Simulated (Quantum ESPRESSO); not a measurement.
## Cu K-edge XANES of Cu2S (Fm-3m)

Aim: the near-edge shape at the Cu K edge of Cu2S (Fm-3m), and what the core hole does to it.

Calculated with Quantum ESPRESSO 7.5; X-ray absorption near-edge structure, plane-wave PAW LDA, one-electron final states by a Lanczos continued fraction.

Report form: the programs' logs are mostly left out.

## Step 1: The starting structure

Symmetry: Fm-3m, No. 225, cubic system. The conventional cell has a = 5.553 Å, b = 5.553 Å, c = 5.553 Å, α = 90.00°, β = 90.00°, γ = 90.00°. Cu has 4 S at 2.40 Å nearest. Nearest to S lie 8 Cu at 2.40 Å. Farther neighbours and most contacts between anions are not listed.

## Step 2: The field without a hole

The ground state comes first: it tells whether the system has a gap, which decides how the excited electron is treated.

Contents of scf.in:

```
&control
   calculation='scf', prefix='x', pseudo_dir='../pp', outdir='tmp', tprnfor=.true.
/
&system
   ibrav=0, nat=3, ntyp=3, nbnd=18
   ecutwfc=61, ecutrho=340
   occupations='smearing', smearing='mv', degauss=0.015
/
&electrons
   conv_thr=3.0e-08, electron_maxstep=120
   mixing_beta=0.5
/
ATOMIC_SPECIES
Cu3 1.0 Cu.lda-dn-kjpaw.UPF
Cu 1.0 Cu.lda-dn-kjpaw.UPF
S 1.0 S.lda-nl-kjpaw.UPF
CELL_PARAMETERS angstrom
  0.00000000 2.77647800 2.77647800
  2.77647800 0.00000000 2.77647800
  2.77647800 2.77647800 0.00000000
ATOMIC_POSITIONS crystal
Cu3  0.25000000 0.25000000 0.25000000
Cu   0.75000000 0.75000000 0.75000000
S    0.00000000 0.00000000 0.00000000
K_POINTS automatic
8 8 8 0 0 0
```

Contents of Cu.lda-dn-kjpaw.ld1.in:

```
&input
   title='Cu', zed=29., rel=1, iswitch=3, dft='PZ',
   config='[Ar] 4s1.5 4p0 3d9.5'
/
&inputp
   file_pseudopw='Cu.lda-dn-kjpaw.UPF', author='',
   lpaw=.true.,
   pseudotype=3,
   lloc=-1,
   rcloc=1.9,
   which_augfun='PSQ',
   rmatch_augfun_nc=.true.,
   nlcc=.true.,
   new_core_ps=.true.,
   rcore=1.0,
   tm=.true.,
   lgipaw_reconstruction=.true., use_paw_as_gipaw=.true.
/
6
4S  1  0  1.50  0.00  1.30  2.10  0.0
4S  1  0  0.00  6.10  1.30  2.10  0.0
4P  2  1  0.00  0.00  1.30  2.10  0.0
4P  2  1  0.00  6.30  1.30  2.10  0.0
3D  3  2  9.50  0.00  1.30  1.80  0.0
3D  3  2  0.00 -0.20  1.30  1.80  0.0
```

Contents of S.lda-nl-kjpaw.ld1.in:

```
&input
   title='S', zed=16., rel=1, iswitch=3, dft='PZ',
   config='[Ne] 3s2 3p4 3d-1'
/
&inputp
   file_pseudopw='S.lda-nl-kjpaw.UPF', author='',
   lpaw=.true.,
   pseudotype=3,
   lloc=2,
   which_augfun='PSQ',
   rmatch_augfun_nc=.true.,
   nlcc=.true.,
   new_core_ps=.true.,
   rcore=1.5,
   tm=.true.,
   lgipaw_reconstruction=.true., use_paw_as_gipaw=.true.
/
5
3S  1  0  2.00  0.00  1.50  1.70  0.0
3S  1  0  0.00  6.00  1.50  1.70  0.0
3P  2  1  4.00  0.00  1.50  1.70  0.0
3P  2  1  0.00  3.00  1.50  1.70  0.0
3D  3  2  0.00  1.50  1.60  1.60  0.0
```

Run with:

```bash
$ OMP_NUM_THREADS=1 mpirun --oversubscribe --bind-to none -np 4 pw.x -nk 4 -in scf.in > scf.out
```

The job ended after 8.9 s (4 MPI ranks of Arm Neoverse V1, shared host; peak memory 0.09 GiB).

Absorbing atoms carry a label of their own (element plus a letter or digit), as the spectrum program needs them as separate species.

The mesh shows no gap, so the system is treated as a metal and the core electron is put at the Fermi level (neutral cell).

## Step 3: Spectrum without a core hole, Cu atom 1

Without a hole the spectrum is the empty density of states of the right symmetry on the absorber, weighted by matrix elements. It needs only the small cell and serves as the baseline.

The absorber has 4 S at 2.40 Å (tetrahedral, site symmetry -43m).

Contents of xspectra.in:

```
&input_xspectra
   calculation='xanes_dipole', edge='K'
   prefix='x', outdir='tmp', xiabs=1, xe0=10.404
   xonly_plot=.false., x_save_file='xanes.sav'
   xniter=3000, xcheck_conv=20, xerror=0.005
   xcoordcrys=.false., xepsilon(1)=1, xepsilon(2)=0, xepsilon(3)=0
/
&plot
   xnepoint=413, xemin=-10, xemax=45, terminator=.true., cut_occ_states=.true.
   xgamma=0.4
/
&pseudos
   filecore='../Cu.wfc'
/
&cut_occ
   cut_desmooth=0.1, cut_stepl=0.05, cut_stepu=0.05, cut_ierror=1e-5
/
7 7 7 0 0 0
```

Run with:

```bash
$ OMP_NUM_THREADS=1 mpirun --oversubscribe --bind-to none -np 4 xspectra.x -nk 4 -in xspectra.in > xspectra.out
```

Elapsed: 46 s, on 4 MPI ranks; peak memory 0.08 GiB; 3.1 min of CPU time.

The core hole lives too briefly for so narrow a line (tabulated full width 1.6 eV). The run keeps xgamma small, and the tables are broadened afterwards: Lorentzian half width 0.78 eV up to 4 eV, rising linearly to 1.75 eV at 25 eV (not a setting of the program: the run's 0.4 eV curve was folded afterwards with a further Lorentzian).

The Cu K spectrum, Cu atom 1, no core hole (energy from the energy zero of the input (xe0, at the border of filled and empty states); intensity scaled to a mean of 1 over the first 20 eV; folded afterwards to Lorentzian half width 0.78 eV up to 4 eV, rising linearly to 1.75 eV at 25 eV; the points at xe0, where the cut of filled states can leave a spike, are interpolated):

```csv
E (eV),intensity
-2.0,0.08
-1.0,0.10
0.0,0.15
1.0,0.26
2.0,0.43
3.0,0.60
4.0,0.87
5.0,0.91
6.0,0.80
7.0,0.83
8.0,0.93
9.0,1.01
10.0,1.07
11.0,1.11
12.0,1.35
13.0,1.41
14.0,1.35
15.0,1.47
16.0,1.49
17.0,1.27
18.0,1.12
19.0,1.10
20.0,1.18
21.0,1.22
22.0,1.18
23.0,1.21
24.0,1.26
25.0,1.30
26.0,1.32
27.0,1.32
28.0,1.29
29.0,1.24
30.0,1.18
31.0,1.14
32.0,1.16
```

Main maxima below 30 eV (height): 4.6 eV (0.94), 12.7 eV (1.42), 15.6 eV (1.53), 20.7 eV (1.22) and 25.8 eV (1.32). A K edge sees empty p states on the absorber.

## Step 4: Reference energy of the supercell

The photon energy needs a difference of total energies, so the cell and mesh of the coming hole run are first run without a hole.

Contents of scf.in:

```
&control
   calculation='scf', prefix='x', pseudo_dir='../pp', outdir='tmp', tprnfor=.true.
/
&system
   ibrav=0, nat=12, ntyp=2, nbnd=69
   ecutwfc=61, ecutrho=340
   occupations='smearing', smearing='mv', degauss=0.015
/
&electrons
   conv_thr=1.2e-07, electron_maxstep=120
   mixing_beta=0.5
/
ATOMIC_SPECIES
Cu 1.0 Cu.lda-dn-kjpaw.UPF
S 1.0 S.lda-nl-kjpaw.UPF
CELL_PARAMETERS angstrom
  0.00000000 -5.55295600 0.00000000
  -5.55295600 0.00000000 0.00000000
  0.00000000 0.00000000 -5.55295600
ATOMIC_POSITIONS crystal
Cu   0.75000000 0.75000000 0.75000000
Cu   0.25000000 0.75000000 0.25000000
Cu   0.75000000 0.25000000 0.25000000
Cu   0.25000000 0.25000000 0.75000000
Cu   0.25000000 0.25000000 0.25000000
Cu   0.75000000 0.25000000 0.75000000
Cu   0.25000000 0.75000000 0.75000000
Cu   0.75000000 0.75000000 0.25000000
S    0.00000000 0.00000000 0.00000000
S    0.50000000 0.00000000 0.50000000
S    0.00000000 0.50000000 0.50000000
S    0.50000000 0.50000000 0.00000000
K_POINTS automatic
5 5 5 0 0 0
```

Run with:

```bash
$ OMP_NUM_THREADS=1 mpirun --oversubscribe --bind-to none -np 4 pw.x -nk 4 -in scf.in > scf.out
```

Elapsed: 59 s, on 4 MPI ranks; peak memory 0.27 GiB.

Reference energy: -403041.541 eV with the cores included.

## Step 5: The atom with a core hole

The final state has one core electron fewer, so a PAW data set is made for an atom with that hole.

Contents of Cu.lda-dn-kjpaw-1sch.ld1.in:

```
&input
   title='Cu', zed=29., rel=1, iswitch=3, dft='PZ',
   config='1s1 2s2 2p6 3s2 3p6 4s2 4p0 3d10'
/
&inputp
   file_pseudopw='Cu.lda-dn-kjpaw-1sch.UPF', author='',
   lpaw=.true.,
   pseudotype=3,
   lloc=-1,
   rcloc=1.9,
   which_augfun='PSQ',
   rmatch_augfun_nc=.true.,
   nlcc=.true.,
   new_core_ps=.true.,
   rcore=1.0,
   tm=.true.,
   zval=12,
   lgipaw_reconstruction=.true., use_paw_as_gipaw=.true.
/
6
4S  1  0  2.00  0.00  1.17  2.10  0.0
4S  1  0  0.00  6.10  1.17  2.10  0.0
4P  2  1  0.00  0.00  1.17  2.10  0.0
4P  2  1  0.00  6.30  1.17  2.10  0.0
3D  3  2  10.00  0.00  1.17  1.80  0.0
3D  3  2  0.00  -0.20  1.17  1.80  0.0
```

Run with:

```bash
$ ld1.x < Cu.lda-dn-kjpaw-1sch.ld1.in > Cu.lda-dn-kjpaw-1sch.ld1.out
```

Wall time 0.73 s (1 MPI rank); peak memory 0.13 GiB.

Removing the core electron and adding it to the valence shell costs the free atom 8992.5 eV.

## Step 6: Supercell with XCH, Cu atom 1

The holes are 5.6 Å apart. The excited electron is kept in the cell, where it fills the lowest empty states and screens the hole.

scf.in, as its differences from that of step 4:

```diff
@@ -4,3 +4,3 @@
 &system
-   ibrav=0, nat=12, ntyp=2, nbnd=69
+   ibrav=0, nat=12, ntyp=3, nbnd=70
    ecutwfc=61, ecutrho=340
@@ -13,2 +13,3 @@
 ATOMIC_SPECIES
+Cu0 1.0 Cu.lda-dn-kjpaw-1sch.UPF
 Cu 1.0 Cu.lda-dn-kjpaw.UPF
@@ -20,3 +21,3 @@
 ATOMIC_POSITIONS crystal
-Cu   0.75000000 0.75000000 0.75000000
+Cu0  0.75000000 0.75000000 0.75000000
 Cu   0.25000000 0.75000000 0.25000000
```

Run with:

```bash
$ OMP_NUM_THREADS=1 mpirun --oversubscribe --bind-to none -np 4 pw.x -nk 4 -in scf.in > scf.out
```

Elapsed: 69 s, on 4 MPI ranks; peak memory 0.29 GiB; 4.6 min of CPU time.

Energy with the hole: -394045.265 eV, cores included.

## Step 7: Spectrum with XCH, Cu atom 1

The Lanczos recursion gives the spectrum without computing empty bands; each polarisation needs a run of its own on the full k mesh. xe0 is set between filled and empty states, and states below it are cut, here at the Fermi level, which holds the excited electron. The file of filecore holds the core orbital, taken from the hole-free data set.

xspectra.in, as its differences from that of step 3:

```diff
@@ -2,3 +2,3 @@
    calculation='xanes_dipole', edge='K'
-   prefix='x', outdir='tmp', xiabs=1, xe0=10.404
+   prefix='x', outdir='tmp', xiabs=1, xe0=11.336
    xonly_plot=.false., x_save_file='xanes.sav'
@@ -17,2 +17,2 @@
 /
-7 7 7 0 0 0
+4 4 4 0 0 0
```

Run with:

```bash
$ OMP_NUM_THREADS=1 mpirun --oversubscribe --bind-to none -np 4 xspectra.x -nk 4 -in xspectra.in > xspectra.out
```

It took 99 s on 4 MPI ranks; peak memory 0.17 GiB.

The Cu K spectrum, Cu atom 1, excited-electron core hole (neutral cell) (energy from the energy zero of the input (xe0, at the border of filled and empty states); intensity scaled to a mean of 1 over the first 20 eV; folded afterwards to Lorentzian half width 0.78 eV up to 4 eV, rising linearly to 1.75 eV at 25 eV; the points at xe0, where the cut of filled states can leave a spike, are interpolated):

| E (eV) | intensity |
| --- | --- |
| -2.0 | 0.10 |
| -1.5 | 0.12 |
| -1.0 | 0.15 |
| -0.5 | 0.20 |
| 0.0 | 0.28 |
| 0.5 | 0.39 |
| 1.0 | 0.51 |
| 1.5 | 0.60 |
| 2.0 | 0.68 |
| 2.5 | 0.85 |
| 3.0 | 1.07 |
| 3.5 | 1.07 |
| 4.0 | 0.94 |
| 4.5 | 0.85 |
| 5.0 | 0.83 |
| 5.5 | 0.83 |
| 6.0 | 0.89 |
| 6.5 | 0.96 |
| 7.0 | 0.99 |
| 7.5 | 0.97 |
| 8.0 | 0.97 |
| 8.5 | 1.01 |
| 9.0 | 1.08 |
| 9.5 | 1.15 |
| 10.0 | 1.20 |
| 10.5 | 1.24 |
| 11.0 | 1.26 |
| 11.5 | 1.27 |
| 12.0 | 1.29 |
| 12.5 | 1.30 |
| 13.0 | 1.30 |
| 13.5 | 1.29 |
| 14.0 | 1.26 |
| 14.5 | 1.24 |
| 15.0 | 1.20 |
| 15.5 | 1.14 |
| 16.0 | 1.06 |
| 16.5 | 1.00 |
| 17.0 | 0.96 |
| 17.5 | 0.94 |
| 18.0 | 0.92 |
| 18.5 | 0.92 |
| 19.0 | 0.95 |
| 19.5 | 1.00 |
| 20.0 | 1.05 |
| 20.5 | 1.07 |
| 21.0 | 1.07 |
| 21.5 | 1.05 |
| 22.0 | 1.04 |
| 22.5 | 1.05 |
| 23.0 | 1.06 |
| 23.5 | 1.08 |
| 24.0 | 1.10 |
| 24.5 | 1.13 |
| 25.0 | 1.14 |
| 25.5 | 1.12 |
| 26.0 | 1.09 |
| 26.5 | 1.06 |
| 27.0 | 1.04 |
| 27.5 | 1.02 |
| 28.0 | 1.00 |
| 28.5 | 0.97 |
| 29.0 | 0.95 |
| 29.5 | 0.95 |
| 30.0 | 0.95 |
| 30.5 | 0.95 |
| 31.0 | 0.95 |
| 31.5 | 0.93 |
| 32.0 | 0.91 |

Main maxima below 30 eV (height): 3.2 eV (1.10), 7.0 eV (0.99), 12.6 eV (1.30), 20.7 eV (1.08) and 25.0 eV (1.14). 

The total-energy difference is 8996.28 eV. One term is added: -29.79 eV, since the hole is spin-paired here and a spin-polarised one costs that much less in the free atom (computed apart). The photon energy is then 8966.49 eV. The tabulated edge of the element is 8979 eV. The functional leaves an error in such absolute values: in the free atom LDA prices this hole 18.3 eV below PBE (computed apart), and PBE is itself good to a few eV.

## Step 8: Quadrupole spectrum with XCH, Cu atom 1

Pre-edge features of transition metals can come from s→d transitions, which the dipole operator misses, so the quadrupole term is computed on the same field.

Changed against the first core-hole run: operator from dipole to quadrupole.

Contents of xspectra.in:

```
&input_xspectra
   calculation='xanes_quadrupole', edge='K'
   prefix='x', outdir='tmp', xiabs=1, xe0=11.336
   xonly_plot=.false., x_save_file='xanes.sav'
   xniter=3000, xcheck_conv=20, xerror=0.005
   xcoordcrys=.false., xepsilon(1)=1, xepsilon(2)=0, xepsilon(3)=0
   xkvec(1)=0, xkvec(2)=1, xkvec(3)=0
/
&plot
   xnepoint=226, xemin=-8, xemax=22, terminator=.true., cut_occ_states=.true.
   xgamma=0.4
/
&pseudos
   filecore='../Cu.wfc'
/
&cut_occ
   cut_desmooth=0.1, cut_stepl=0.05, cut_stepu=0.05, cut_ierror=1e-5
/
4 4 4 0 0 0
```

Run time: 88 s. Hardware: 4 MPI ranks; peak memory 0.17 GiB; 5.8 min of CPU time.

Dipole and quadrupole parts on one scale (eps x, k y):

```
E (eV)  dipole  quadrupole × 20
  -3.0    0.08             0.00
  -2.0    0.10             0.00
  -1.0    0.15             0.00
   0.0    0.28             0.00
   1.0    0.51             0.01
   2.0    0.68             0.01
   3.0    1.07             0.03
   4.0    0.94             0.02
   5.0    0.83             0.02
   6.0    0.89             0.02
   7.0    0.99             0.01
   8.0    0.97             0.01
   9.0    1.08             0.02
  10.0    1.20             0.02
  11.0    1.26             0.02
  12.0    1.29             0.02
  13.0    1.30             0.02
  14.0    1.26             0.02
  15.0    1.20             0.02
  16.0    1.06             0.02
  17.0    0.96             0.03
  18.0    0.92             0.02
  19.0    0.95             0.03
  20.0    1.05             0.02
  21.0    1.07             0.02
  22.0    1.04             0.02
```

## Step 9: Spectrum with XCH, other settings, Cu atom 1

Another set-up is tried: cut_occ_states from yes to no.

Contents of xspectra.in:

```
&input_xspectra
   calculation='xanes_dipole', edge='K'
   prefix='x', outdir='tmp', xiabs=1, xe0=11.336
   xonly_plot=.false., x_save_file='xanes.sav'
   xniter=3000, xcheck_conv=20, xerror=0.005
   xcoordcrys=.false., xepsilon(1)=1, xepsilon(2)=0, xepsilon(3)=0
/
&plot
   xnepoint=413, xemin=-10, xemax=45, terminator=.true., cut_occ_states=.false.
   xgamma=0.4
/
&pseudos
   filecore='../Cu.wfc'
/
&cut_occ
   cut_desmooth=0.1, cut_stepl=0.05, cut_stepu=0.05, cut_ierror=1e-5
/
3 3 3 0 0 0
```

Wall time 45 s (4 MPI ranks); peak memory 0.17 GiB; 3 min of CPU time.

The run finished. A setting was moved off its sound value on purpose, so it serves as a test and not as the result.

The fault put into the input: transitions to filled states aren't cut.

This run also has another mesh (3×3×3 against 4×4×4), so the 6 % r.m.s. difference can't be laid on the changed setting alone. The highest intensity below 24 eV goes from 12.6 eV (1.30) to 12.8 eV (1.39).

```csv
E (eV),first run,this run
-2.0,0.10,0.25
-0.5,0.20,0.27
1.0,0.51,0.51
2.5,0.85,0.86
4.0,0.94,0.96
5.5,0.83,0.94
7.0,0.99,0.87
8.5,1.01,1.02
10.0,1.20,1.25
11.5,1.27,1.18
13.0,1.30,1.38
14.5,1.24,1.14
16.0,1.06,1.09
17.5,0.94,1.00
19.0,0.95,0.91
20.5,1.07,0.97
22.0,1.04,1.13
23.5,1.08,1.11
25.0,1.14,1.06
26.5,1.06,1.09
28.0,1.00,1.00
29.5,0.95,0.89
31.0,0.95,0.97
```

(Part 1 of 2 ends here.)

[Logs are printed without paths, hosts, clocks, repeated set-up lines and the standing remarks that a program may print on its own settings, such as how far it seeks lower states.]

[Hosts, paths, dates, database ids (printed as entryN), source tags and the programs' standing remarks are cut or masked in the printed files.]

[Lists of maxima count a maximum above −3 eV only where it reaches 4 % of the highest in the window and stands out from its surroundings by 2 % of it (1.5 % where it reaches 55 %); shoulders and weaker maxima are passed over, and of the rest the first, up to two pre-edge ones and the few strongest are named.]
